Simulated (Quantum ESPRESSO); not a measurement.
## NiS: two couplings from three orders, and a test

Can a spin model with two couplings foretell the energy of a further order of NiS?

Method: PBE with U = 6 eV on Ni d (ortho-atomic projectors); plane waves with GBRV 1.5 PBE potentials, no spin-orbit coupling, in Quantum ESPRESSO 7.5.

The database entry behind the starting cell differs from later determinations by our own check (about 0.4 % short), so it need not match the best structure at ambient conditions.

### 1. Set-up

Symmetry: P6_3/mmc, No. 194, hexagonal system. The conventional cell has a = 3.425 Å, b = 3.425 Å, c = 5.340 Å, α = 90.00°, β = 90.00°, γ = 120.00°. Nearest to Ni lie 6 S at 2.39 Å and 2 Ni at 2.67 Å. Nearest to S lie 6 Ni at 2.39 Å. Farther neighbours and most contacts between anions are not listed.

The cell comes from the Crystallography Open Database.

### 2. The parallel order

All energies count from this run.

File pw.in:

```
&CONTROL
  calculation = 'scf'
  prefix = 'pwscf'
  outdir = './tmp'
  pseudo_dir = './pseudo'
  disk_io = 'nowf'
/
&SYSTEM
  ibrav = 0
  nat = 4
  ntyp = 2
  ecutwfc = 40
  ecutrho = 280
  nbnd = 35
  occupations = 'smearing'
  smearing = 'fd'
  degauss = 0.00734986
  nspin = 2
  starting_magnetization(1) = 0.1111
  starting_magnetization(2) = 0
/
&ELECTRONS
  conv_thr = 8d-09
  electron_maxstep = 150
  mixing_beta = 0.3
/
ATOMIC_SPECIES
Ni     58.6934 ni_pbe_v1.4.uspp.F.UPF
S      32.0600 s_pbe_v1.4.uspp.F.UPF
CELL_PARAMETERS angstrom
   3.4250000000    0.0000000000    0.0000000000
  -1.7125000000    2.9661370080    0.0000000000
   0.0000000000    0.0000000000    5.3400000000
ATOMIC_POSITIONS crystal
Ni      0.0000000000    0.0000000000    0.0000000000
Ni      0.0000000000    0.0000000000    0.5000000000
S       0.3333333333    0.6666666667    0.2500000000
S       0.6666666667    0.3333333333    0.7500000000
K_POINTS automatic
8 8 4 0 0 0
HUBBARD {ortho-atomic}
U Ni-3d 6.0000
```

Command:

```sh
$ OMP_NUM_THREADS=1 mpirun -n 2 pw.x -nk 2 -in pw.in > pw.out
```

Output:

```text
Program PWSCF v.7.5 starts
     [... lines left out ...]
     number of atoms/cell      =            4
     [... lines left out ...]
     number of electrons       =        48.00
     number of Kohn-Sham states=           35
     kinetic-energy cutoff     =      40.0000  Ry
     charge density cutoff     =     280.0000  Ry
     scf convergence threshold =      8.0E-09
     [... lines left out ...]
     24 Sym. Ops., with inversion, found (12 have fractional translation)
     [... lines left out ...]
     number of k points=    30  Fermi-Dirac smearing, width (Ry)=  0.0073
     [... lines left out ...]
     iteration # 40     ecut=    40.00 Ry     beta= 0.30
     [... lines left out ...]
     Magnetic moment per site  (integrated on atomic sphere of radius R)
     atom   1 (R=0.287)  charge= 16.3159  magn=  1.5448
     atom   2 (R=0.287)  charge= 16.3159  magn=  1.5448
     atom   3 (R=0.287)  charge=  4.1639  magn=  0.2653
     atom   4 (R=0.287)  charge=  4.1639  magn=  0.2653
     [... lines left out ...]
     Tr[ns(  1)] (up, down, total) =   4.94396  3.43548  8.37944
     [... lines left out ...]
     Tr[ns(  2)] (up, down, total) =   4.94396  3.43548  8.37944
     [... lines left out ...]
     the Fermi energy is    12.9472 ev
!    total energy              =    -734.45993000 Ry
     estimated scf accuracy    <          3.6E-09 Ry
     smearing contrib. (-TS)   =      -0.00217899 Ry
     [... lines left out ...]
     total magnetization       =     3.85 Bohr mag/cell
     absolute magnetization    =     3.87 Bohr mag/cell
     convergence has been achieved in  40 iterations
   JOB DONE.
```

The job ended after 4.4 min (2 MPI ranks of Arm Neoverse N1, shared host; peak memory 0.29 GiB; 8.7 min of CPU time).

Spin moment in the atom's sphere by atom:

```
atom  spin moment in the atom's sphere (μB)
 Ni1                                   1.54
 Ni2                                   1.54
  S3                                   0.27
  S4                                   0.27
```

This step gave:

```yaml
smearing_term_ts: 0.02965 eV
magnetization: 3.852 μB
absolute_magnetization: 3.87 μB
final_state: ferromagnetic
```

### 3. The orders used for the fit

The other orders were run with the same settings, on meshes that hold the same points. Free energies are divided by the number of Ni atoms; q is in fractions of the reciprocal vectors of the first run's cell.

```
              order  atoms   mesh  free energy (eV)   eV per Ni  largest moment (μB)
               F ++      4  8×8×4        -9992.8364  -4996.4182                 1.54
AF q=(0,1/2,0) +--+      8  8×4×4       -19986.2627  -4996.5657                 1.47
AF q=(0,0,1/2) +-+-      8  8×8×2       -19986.3245  -4996.5811                 1.44
```

### 4. Counting neighbours

With E = −Σ J e_i·e_j over ordered pairs of unit vectors, turning a neighbour from parallel to opposed costs 2J a Ni atom. So an order lies 2 Σ n J over the parallel one, n being the opposed neighbours in each shell.

```
shell  distance (Å)  neighbours  opposed in AF q=(0,1/2,0) +--+  opposed in AF q=(0,0,1/2) +-+-  opposed in AF q=(0,1/2,0) +-+-
   J1          2.67           2                               2                               1                               0
   J2          3.42           6                               4                               0                               4
   J3          4.34          12                               4                               6                               8
```

Only J1 and J2 are kept.

### 5. Solving

```
2 × 2 × J1 + 2 × 4 × J2 = -147.5 meV    (AF q=(0,1/2,0) +--+)
2 × 1 × J1 = -162.9 meV    (AF q=(0,0,1/2) +-+-)
J1 = -81.45 meV
J2 = +22.29 meV
```

### 6. The test

The couplings now give the orders that were left out:

```
2 × 4 × (+22.29) = +178.3 meV    (AF q=(0,1/2,0) +-+-)
```

The runs themselves:

```csv
order,atoms,mesh,free energy (eV),eV per Ni,largest moment (μB),over the parallel order (meV),foretold (meV)
"AF q=(0,1/2,0) +-+-",8,8×4×4,-19986.2246,-4996.5561,1.43,-137.9,+178.3
```

### 7. Results

```
J1 (Ni–Ni at 2.67 Å)                : -81.5 meV
J2 (Ni–Ni at 3.42 Å)                : 22.3 meV
largest miss on the orders left out : 316 meV
```

What this shows: The model misses the order left out by 316 meV, 194 % of the largest energy difference, so it fails: these couplings alone don't describe the crystal. The largest moment changes by 7.7 % between the orders. Shells that were dropped are folded into the couplings or show in the miss. Energies are free energies at an electronic temperature of 1160 K, which lowers moments and differences where the moments are itinerant.

[Logs and program files are shortened in this print: banners, set-up blocks, solver, clock and traceback lines can be left out without a mark of their own.]

[Logs are printed without paths, hosts, clocks, repeated set-up lines and the standing remarks that a program may print on its own settings, such as how far it seeks lower states.]

[Hosts, paths, dates, database ids (printed as entryN), source tags and the programs' standing remarks are cut or masked in the printed files.]

[Where a cell is said to come from a database of computed structures, the database is the Materials Project.]
